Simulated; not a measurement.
# Quasiparticle gap of Selenium (P3_121, 3 atoms a cell)

Wanted: the fundamental gap of Selenium (P3_121, 3 atoms a cell) with a many-body correction, and what it costs.

Main program and level: unnamed code; PBE, then G0W0 on it, plane waves, PAW.

**The experiments to reproduce.**

- Gap 1.68 eV: quasiparticle gap from dI/dV; STS; 78 K; film (ultrathin trigonal Se film on Te film) (“Selenium / Tellurium Two-Dimensional Structures: from Isovalent Se Dopants in Te to Atomically Thin Se Films”, 2023, arxiv:2307.02723).

- Gap 1.95 ± 0.04 eV: optical gap from Tauc plot, consistent with EQE derivative; UV-vis absorption; film (evaporated film annealed at 200 C for 2 min) (“Ultrathin high band gap solar cells with improved efficiencies from the world’s oldest photovoltaic material”, 2017, pmc:5613033).

This is a report of a sequence of runs, with most program output left out.

## (1) Starting point

It takes space group P3_121 (No. 152, trigonal). The conventional cell has a = 4.366 Å, b = 4.366 Å, c = 4.954 Å, α = 90.00°, β = 90.00°, γ = 120.00°. Se has 2 Se at 2.37 Å nearest.

The cell and positions come from the Crystallography Open Database and are kept as given unless a step says otherwise.

## (2) Bands along the symmetry lines

Levels along a band path, at the cheap level, show where the edges lie and whether the meshes to come will hold them.

This step: DFT, PBE, plane waves, PAW; PAW set soft_1.

Input file input.yaml:

```yaml
crystal:
  lattice:
    - [4.3662, 0.0, 0.0]
    - [-2.1831, 3.781240118, 0.0]
    - [0.0, 0.0, 4.9536]
  atoms:
    - { symbol: Se, position: [0.2254, 0.0, 0.3333333333] }
    - { symbol: Se, position: [0.0, 0.2254, 0.6666666667] }
    - { symbol: Se, position: [0.7746, 0.7746, 0.0] }
kpoints:
  mp_grid: { grid: [6, 6, 6] }
  band_path:
    path:
      - [[0.0, 0.0, 0.0], [0.5, 0.0, 0.0], [0.33333333, 0.33333333, 0.0], [0.0, 0.0, 0.0], [0.0, 0.0, 0.5], [0.5, 0.0, 0.5], [0.33333333, 0.33333333, 0.5], [0.0, 0.0, 0.5]]
      - [[0.5, 0.0, 0.5], [0.5, 0.0, 0.0]]
      - [[0.33333333, 0.33333333, 0.5], [0.33333333, 0.33333333, 0.0]]
    npoints: 10
hamiltonian:
  xc: pbe
  pseudopotentials: { kind: paw, paw: { folder: soft_1 } }
scf:
  occupations: { method: fermi_dirac, width: 0.02 }
  n_extra_bands: 5
output:
  eigenvalues: true
  forces: true
  stress: true
  write_density: true
  write_potential: true
  elf: true
  volumetric_format: npy
```

Run with:

```bash
dft run input.yaml --threads 3 --pin off --max-ram 92160MiB --backend cuda --events-out ev --progress --plain --runs-dir out --devices 1 --max-vram 13GiB
```

It took 8.1 s on 1 × NVIDIA H100 80GB HBM3 (shared by 6 runs) with 3 threads of AMD EPYC 7R13 (Zen 3), shared host; peak memory 0.96 GiB; 5.5 s of CPU time.

Numbers from this step:

```
pressure             : 2.776 GPa
filled bands         : 24
gap                  : 1.022 eV
valence top at       : L
conduction bottom at : H
least direct gap     : 1.211 eV
```

The gap is indirect, with the least direct gap 0.19 eV higher.

The electronic bands at the labelled points (eV, zero at the top of the highest nominally filled band):

| point | band 21 | band 22 | band 23 | band 24 | band 25 | band 26 | band 27 | band 28 |
| --- | --- | --- | --- | --- | --- | --- | --- | --- |
| Γ | -3.77 | -2.06 | -2.06 | -0.42 | 1.87 | 1.87 | 2.15 | 6.16 |
| halfway | -3.61 | -2.06 | -1.66 | -0.81 | 1.87 | 1.99 | 2.78 | 5.95 |
| M | -3.46 | -2.91 | -1.79 | -1.01 | 1.92 | 2.31 | 4.10 | 5.27 |
| halfway | -3.23 | -2.88 | -2.12 | -1.37 | 2.32 | 2.85 | 3.88 | 5.68 |
| K | -2.84 | -2.84 | -2.71 | -1.65 | 3.05 | 3.05 | 3.71 | 5.88 |
| halfway | -3.45 | -2.20 | -1.71 | -1.03 | 2.09 | 2.23 | 2.85 | 5.80 |
| Γ | -3.77 | -2.06 | -2.06 | -0.42 | 1.87 | 1.87 | 2.15 | 6.16 |
| halfway | -3.51 | -1.96 | -1.58 | -0.85 | 1.44 | 1.52 | 1.69 | 6.74 |
| A | -3.40 | -1.56 | -1.56 | -1.14 | 1.20 | 1.20 | 1.27 | 6.27 |
| halfway | -3.89 | -1.73 | -1.30 | -1.00 | 1.61 | 1.96 | 2.54 | 6.46 |
| L | -4.26 | -1.94 | -1.39 | 0.00 | 1.64 | 2.70 | 2.95 | 6.26 |
| halfway | -4.64 | -1.20 | -1.17 | -0.02 | 1.41 | 2.66 | 2.85 | 6.37 |
| H | -4.96 | -1.00 | -0.23 | -0.23 | 1.02 | 2.70 | 2.70 | 6.65 |
| halfway | -4.14 | -1.35 | -1.17 | -1.11 | 1.49 | 2.25 | 2.70 | 6.32 |
| A | -3.40 | -1.56 | -1.56 | -1.14 | 1.20 | 1.20 | 1.27 | 6.27 |
| jump to L | -4.26 | -1.94 | -1.39 | 0.00 | 1.64 | 2.70 | 2.95 | 6.26 |
| halfway | -3.72 | -2.01 | -1.83 | -0.78 | 1.85 | 2.58 | 3.51 | 6.06 |
| M | -3.46 | -2.91 | -1.79 | -1.01 | 1.92 | 2.31 | 4.10 | 5.27 |
| jump to H | -4.96 | -1.00 | -0.23 | -0.23 | 1.02 | 2.70 | 2.70 | 6.65 |
| halfway | -3.85 | -2.42 | -1.42 | -0.59 | 2.23 | 3.13 | 3.16 | 6.76 |
| K | -2.84 | -2.84 | -2.71 | -1.65 | 3.05 | 3.05 | 3.71 | 5.88 |

Electrostatic potential energy in the ac plane at fractional y = 0.000, with atoms of Se within 0.2 Å of it. With pseudopotentials it is smooth inside the atoms' cores, unlike the true potential.

Values in eV, 15 rows by 14 columns, each cell a mean:
```
  0   5   9  10  11  11  11  11  10   8   3  -4  -9  -8
  3   7   9  10  11  11  11  11  10   8   5   1  -3  -2
  4   7   9  10  11  11  11  11  10   8   5   2  -1   0
  1   6   9  10  11  11  11  11  10   8   4  -2  -7  -6
 -2   4   8   9  10  10  11  11  10   8   3  -6 -11 -10
 -1   4   7   7   8   9  10  11  10   8   4  -4  -9  -8
  2   2   0  -1   1   5   8  10  10   9   7   3   0   0
  1  -6 -11 -10 -11  -4   4   9  10  10   9   8   6   5
 -4 -12  -3   4  -3 -11  -2   8  10  11  10   9   8   6
 -8 -10   8  11   8  -9  -6   7  10  11  11  10   9   5
 -6 -11   3   9   3 -11  -4   7  10  11  10  10   8   6
 -1 -10 -11  -8 -11  -9   2   8  10  10  10   9   7   6
  3   0  -5  -7  -4   3   7  10  10  10   8   5   3   2
  1   4   5   5   6   8   9  10  10   9   5  -1  -6  -5
 -2   4   8   9   9  10  10  11  10   8   3  -6 -11 -10
```
Columns run along a (4.4 Å; values clipped at the 3rd and 97th percentile), rows up along c (5.0 Å). Atoms in or near the plane, at fractional coordinates: Se at (0.23, 0.33).

ELF in the ac plane at fractional y = 0.000, with atoms of Se within 0.2 Å of it. It is the smooth field of the valence electrons, not physical close to the nuclei.

Ten even steps from '_' (0.01) to '@' (0.81), each cell a mean:
```
**++--..______..--**%%%%%%##
##++::..________::==**##%%%%
##++::..________..--++##%%%%
**++--..______..--++##%%%%##
**++--....____..==%%@@@@%%##
**++====--::....==%%@@@@%%##
##########**==..::**@@@@%%##
##%%%%%%%%@@##--..--**##****
####++==##@@@@++..__::::--++
**++::..==@@@@##::______::==
##**--::++@@@@**..__....::==
##%%####%%@@%%==....==++++**
##%%%%%%%%##++....++%%@@%%##
##**++++++==::..--%%@@@@%%##
**++--::....__..==%%@@@@%%##
```
Columns run along a (4.4 Å), rows up along c (5.0 Å). Atoms in or near the plane, at fractional coordinates: Se at (0.23, 0.33).

## (3) The quasiparticle correction

Now the one-shot GW correction: screening in the RPA, then the self-energy of the levels asked for. This step takes PAW set soft_1 files.

This step: G0W0 on PBE, plane waves, PAW; PAW set soft_1.

input.yaml, the sections that differ from step 2:

```yaml
kpoints:
  mp_grid: { grid: [6, 6, 4] }
scf:
  occupations: { method: fixed }
gw:
  n_empty_bands: 525
  ecut_chi: 200.0
  qp_bands: [v2, c2]
  qp_kpoints: band_edges
  screening: { model: contour_deformation }
# crystal, hamiltonian: as in step 2
# output: removed
```

The job ended after 64 s (1 × NVIDIA H100 80GB HBM3 (shared by 6 runs) with 3 threads; peak memory 2.5 GiB).

This step gave:

```yaml
bands_summed: 549
rpa_eps_infinity_on_this_mesh_eigenvalues: 9.138, 9.138, 13.71
plane_waves_in_the_screening_matrix: 539
q_points_in_the_mesh: 144
g0w0_gap_on_the_mesh: 1.717 eV
k_of_the_valence_top: 0, -0.5, -0.5
k_of_the_conduction_bottom: 0.3333, 0.3333, -0.5
starting_gap_on_the_mesh: 1.022 eV
z_at_the_valence_top: 0.7378
z_at_the_conduction_bottom: 0.7429
least_direct_g0w0_gap_on_the_computed_points: 1.971 eV
```

The gap on the mesh goes from 1.02 eV to 1.72 eV, a correction of +0.69 eV. Between the two edge states, bare exchange in place of the xc potential would open the gap by 5.37 eV, and correlation takes back 4.68 eV.

Limits: finite bands, cutoff and mesh; no spin-orbit coupling. v1 is the top filled band, c1 the lowest empty one. Levels before and after the correction, in eV, zero at the valence-band top of each column:

|  | conduction bottom | valence top |
| --- | --- | --- |
| Kohn-Sham | 1.02 | 0.00 |
| G0W0 | 1.72 | 0.00 |

|  | level | occupation | energy (eV) |
| --- | --- | --- | --- |
| Kohn-Sham | (0 -0.5 -0.5) v2 | 2 | -1.388 |
| Kohn-Sham | (0 -0.5 -0.5) v1 | 2 | 0.000 |
| Kohn-Sham | (0 -0.5 -0.5) c1 | 0 | 1.643 |
| Kohn-Sham | (0 -0.5 -0.5) c2 | 0 | 2.705 |
| Kohn-Sham | (0.333 0.333 -0.5) v2-v1 | 2 | -0.229 |
| Kohn-Sham | (0.333 0.333 -0.5) c1 | 0 | 1.022 |
| Kohn-Sham | (0.333 0.333 -0.5) c2 | 0 | 2.702 |
| G0W0 | (0 -0.5 -0.5) v2 | 2 | -1.411 |
| G0W0 | (0 -0.5 -0.5) v1 | 2 | 0.000 |
| G0W0 | (0 -0.5 -0.5) c1 | 0 | 2.327 |
| G0W0 | (0 -0.5 -0.5) c2 | 0 | 3.340 |
| G0W0 | (0.333 0.333 -0.5) v2-v1 | 2 | -0.254 |
| G0W0 | (0.333 0.333 -0.5) c1 | 0 | 1.717 |
| G0W0 | (0.333 0.333 -0.5) c2 | 0 | 3.434 |

Mean over the mesh in bins of 0.25 1/Å. Table of static inverse dielectric function, diagonal by length of q+G:

| length of q+G (Å⁻¹) | static inverse dielectric function, diagonal |
| --- | --- |
| 0.29 | 0.130 |
| 0.50 | 0.178 |
| 1.01 | 0.333 |
| 1.26 | 0.415 |
| 1.51 | 0.498 |
| 2.00 | 0.638 |
| 2.25 | 0.695 |
| 2.50 | 0.742 |
| 3.00 | 0.813 |
| 3.26 | 0.842 |
| 3.50 | 0.866 |
| 4.00 | 0.906 |
| 4.25 | 0.923 |
| 4.50 | 0.937 |
| 5.00 | 0.957 |
| 5.25 | 0.964 |
| 5.50 | 0.970 |
| 6.00 | 0.979 |
| 6.25 | 0.983 |
| 6.50 | 0.986 |
| 7.00 | 0.991 |
| 7.19 | 0.992 |

The parts of the quasiparticle energy at the two band edges (eV; QP = start + Σx + Σc − Vxc):

| run | edge | start | Σx | Σc | Vxc | Z | QP |
| --- | --- | --- | --- | --- | --- | --- | --- |
| G0W0 | valence top | 6.53 | -17.31 | 1.00 | -15.67 | 0.74 | 5.89 |
| G0W0 | conduction bottom | 7.55 | -11.33 | -3.68 | -15.06 | 0.74 | 7.61 |

## (4) Spin-orbit coupling

Spin-orbit coupling can split or shift the edges; a non-collinear run measures by how much.

This step: DFT, PBE with spin-orbit coupling, plane waves, PAW; PAW set soft_1.

Input file input.yaml:

```yaml
crystal:
  lattice:
    - [4.3662, 0.0, 0.0]
    - [-2.1831, 3.781240118, 0.0]
    - [0.0, 0.0, 4.9536]
  atoms:
    - { symbol: Se, position: [0.2254, 0.0, 0.3333333333] }
    - { symbol: Se, position: [0.0, 0.2254, 0.6666666667] }
    - { symbol: Se, position: [0.7746, 0.7746, 0.0] }
kpoints:
  mp_grid: { grid: [6, 6, 6] }
  band_path:
    path:
      - [0.0, 0.0, 0.0]
      - [0.5, 0.0, 0.0]
      - [0.33333333, 0.33333333, 0.0]
      - [0.0, 0.0, 0.5]
      - [0.5, 0.0, 0.5]
      - [0.33333333, 0.33333333, 0.5]
      - [0.349999997, 0.299999997, 0.5]
    npoints: 1
hamiltonian:
  xc: pbe
  pseudopotentials: { kind: paw_fr, paw: { folder: soft_1 } }
scf:
  occupations: { method: fermi_dirac, width: 0.02 }
  n_extra_bands: 10
magnetization:
  noncollinear: true
  spin_orbit: true
output:
  eigenvalues: true
  forces: true
  stress: true
```

It took 11 s on 1 × NVIDIA H100 80GB HBM3 (shared by 6 runs) with 3 threads; peak memory 0.99 GiB.

Numbers from this step:

```
pressure             : 2.846 GPa
gap                  : 1.007 eV
valence top at       : L
conduction bottom at : H
least direct gap     : 1.127 eV
```

The gap stands −0.01 eV against PBE.

With spin-orbit coupling the PBE gap goes from 1.022 eV to 1.007 eV, a change of −0.015 eV, read at the same corners and edge points and on the mesh. Added to the G0W0 gap, 1.717 eV, it gives 1.702 eV.

## (5) Results

| Quantity | Value |
| --- | --- |
| PBE gap | 1.02 eV, indirect |
| G0W0 gap on the mesh | 1.72 eV, from k = (0.000, -0.500, -0.500) to k = (0.333, 0.333, -0.500) |
| with the spin-orbit change | 1.70 eV |
| GW settings | 6×6×4 mesh, 525 empty bands, screening to 200 eV, PAW set soft_1 files |
| known limits | not at the basis limit |

In words: The correction moves the gap on the mesh from 1.02 eV to 1.72 eV (+0.69 eV): the valence edge shifts by −0.64 eV and the conduction edge by +0.06 eV on the run's own scale. Z is 0.74 and 0.74 at the edges, as usual for well-defined quasiparticles. The GW step took 64 s, about 7.9 times the 8.1 s of the PBE step. The run is at finite bands, cutoff and mesh; with a second rung (268 bands and 120 eV gave 1.71 eV, 549 bands and 200 eV 1.72 eV), a line in one over the bands estimates the limit at 1.72 eV on this mesh. Against experiment, by G0W0@PBE with the spin-orbit change: the gap of 1.70 eV lies +0.02 eV from the measured 1.68 eV (electronic, 78 K, 2023); the gap of 1.70 eV lies −0.25 eV from the measured 1.95 ± 0.04 eV (optical, 2017). An exciton line or allowed optical edge lies below the quasiparticle gap by the binding energy; a forbidden edge can push the onset above it. The step to the limit would move the fundamental gap by +0.01 eV. The calculation has static nuclei and no excitons; a measured gap holds zero-point and thermal motion, which mostly lowers it.

[Paths, hosts, dates, memory and timing lines, banners, echoed tables and standing remarks are left out of the program output.]

[Logs are printed without paths, hosts, clocks, repeated set-up lines and the standing remarks that a program may print on its own settings, such as how far it seeks lower states.]

[Runs of the session that timed out or met a known fault of the program may be left out.]

[Cells called generated may have been cut or substituted from an entry of the Crystallography Open Database or the Materials Project.]

[Hosts, paths, dates, database ids (printed as entryN), source tags and the programs' standing remarks are cut or masked in the printed files.]
